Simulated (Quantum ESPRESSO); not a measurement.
Entries from a set of simulations; values are calculated unless marked as measured.

```json
{"subject": "Monolayer T-PtSe2: surface electronic structure", "lattice_ang": [[3.724, 0.0, 0.0], [-1.862, 3.2251, 0.0], [0.0, 0.0, 17.531]], "atoms": [["Se", 0.3333, 0.6667, 0.5727], ["Pt", 0.0, 0.0, 0.5], ["Se", 0.6667, 0.3333, 0.4273]], "method": "DFT, PBEsol, plane waves, ultrasoft GBRV pseudopotentials, scalar-relativistic", "program": "Quantum ESPRESSO 7.5", "settings_of_one_run": "cutoff 544.2 eV, 12×12×1 k-mesh, fd occupations, smearing width 0.02 eV, gbrv-pbesol-1.5, 22 bands, spectral half width 0.15 eV, supercell matrix ([1, 0, 0], [0, 1, 0], [0, 0, 1]), primitive lattice ([3.724, 0.0, 0.0], [-1.862, 3.225077, 0.0], [0.0, 0.0, 17.531002]) Å, weights of the smooth orbitals' plane-wave coefficients, renormalised", "notes": "Spin–orbit coupling is left out, which matters for the heavy atoms here. The affinity uses the Kohn–Sham gap, which is too small, so the true affinity is lower and the true ionisation potential usually higher.", "results": {"ionisation_potential": "5.72 eV", "electron_affinity_kohn_sham": "4.37 eV"}}
```

Measured cost of this study's runs, whether or not they are used above (PtSe2, 3 atoms, cutoff 544.2 eV), on shared hosts:

| program | run | level | k-mesh | hardware | wall time |
| --- | --- | --- | --- | --- | --- |
| Quantum ESPRESSO's projwfc.x | projections | PBEsol | 12×12×6 | 4 MPI ranks of Arm Neoverse V2 | 1.4 s |
| Quantum ESPRESSO's pw.x | relaxation of atoms | PBEsol+D3(BJ) | 6×6×1 | 4 MPI ranks of Arm Neoverse V2 | 34 s |
| Quantum ESPRESSO's pw.x | SCF | PBEsol | 12×12×1 | 4 MPI ranks of Arm Neoverse V2 | 21 s |
| Quantum ESPRESSO's pp.x and average.x | post-processing | PBEsol | 12×12×1 | 1 thread of Arm Neoverse V2 | 1.8 s |
| Quantum ESPRESSO's pw.x | bands at fixed density | PBEsol | – | 4 MPI ranks of Arm Neoverse V2 | 42 s |
| Quantum ESPRESSO's pw.x | SCF | PBEsol | 12×12×6 | 4 MPI ranks of Intel Xeon Platinum 8488C (Sapphire Rapids) | 16 s |
| Quantum ESPRESSO's pw.x | states at fixed density | PBEsol | 12×12×8 | 4 MPI ranks of Intel Xeon Platinum 8488C (Sapphire Rapids) | 29 s |

Each time is that of one step. Some steps read the files of earlier runs, which need not all be listed here.

[Logs are printed without paths, hosts, clocks, repeated set-up lines and the standing remarks that a program may print on its own settings, such as how far it seeks lower states.]

[Hosts, paths, dates, database ids (printed as entryN), source tags and the programs' standing remarks are cut or masked in the printed files.]

[Maps of the electrostatic potential energy from the unnamed code leave out the sawtooth potential of an applied field or a dipole correction, so their vacuum need not be flat; work functions include it.]
